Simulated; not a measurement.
Planning a run of the program on BaSrHfZrO6 (F-43m). The input:

```yaml
crystal:
  lattice:
    - [0.0, 4.20151668, 4.20151668]
    - [4.20151668, 0.0, 4.20151668]
    - [4.20151668, 4.20151668, 0.0]
  atoms:
    - { symbol: Ba, position: [0.75, 0.75, 0.75] }
    - { symbol: Sr, position: [0.25, 0.25, 0.25] }
    - { symbol: Zr, position: [0.5, 0.5, 0.5] }
    - { symbol: Hf, position: [0.0, 0.0, 0.0] }
    - { symbol: O, position: [0.75183574, 0.24816426, 0.24816426] }
    - { symbol: O, position: [0.24816426, 0.75183574, 0.75183574] }
    - { symbol: O, position: [0.75183574, 0.75183574, 0.24816426] }
    - { symbol: O, position: [0.24816426, 0.24816426, 0.75183574] }
    - { symbol: O, position: [0.24816426, 0.75183574, 0.24816426] }
    - { symbol: O, position: [0.75183574, 0.24816426, 0.75183574] }
kpoints:
  mp_grid: { grid: [6, 6, 6] }
hamiltonian:
  xc: pbe
  pseudopotentials: { kind: paw, paw: { folder: soft_1 } }
scf:
  occupations: { method: fixed }
  n_extra_bands: 55
output:
  optics: { e_range: [0, 15], de: 0.05, sigma: 0.15, scissors: 1.459 }
```

```sh
dft run input.yaml --threads 2 --pin off --max-ram 92160MiB --backend cuda --events-out ev --progress --plain --runs-dir out --devices 1 --max-vram 13GiB
```

**Question.** Estimate wall time and host memory on 1 × NVIDIA H100 80GB HBM3 (shared by 6 runs) with 2 threads of AMD EPYC 7R13 (Zen 3), shared host.

It took 46 s; on shared hardware allow 23 s to 93 s. Peak host memory was 2.0 GiB.

[Paths, hosts, dates, memory and timing lines, banners, echoed tables and standing remarks are left out of the program output.]

[Logs are printed without paths, hosts, clocks, repeated set-up lines and the standing remarks that a program may print on its own settings, such as how far it seeks lower states.]

[Runs of the session that timed out or met a known fault of the program may be left out.]

[Cells called generated may have been cut or substituted from an entry of the Crystallography Open Database or the Materials Project.]

[Hosts, paths, dates, database ids (printed as entryN), source tags and the programs' standing remarks are cut or masked in the printed files.]
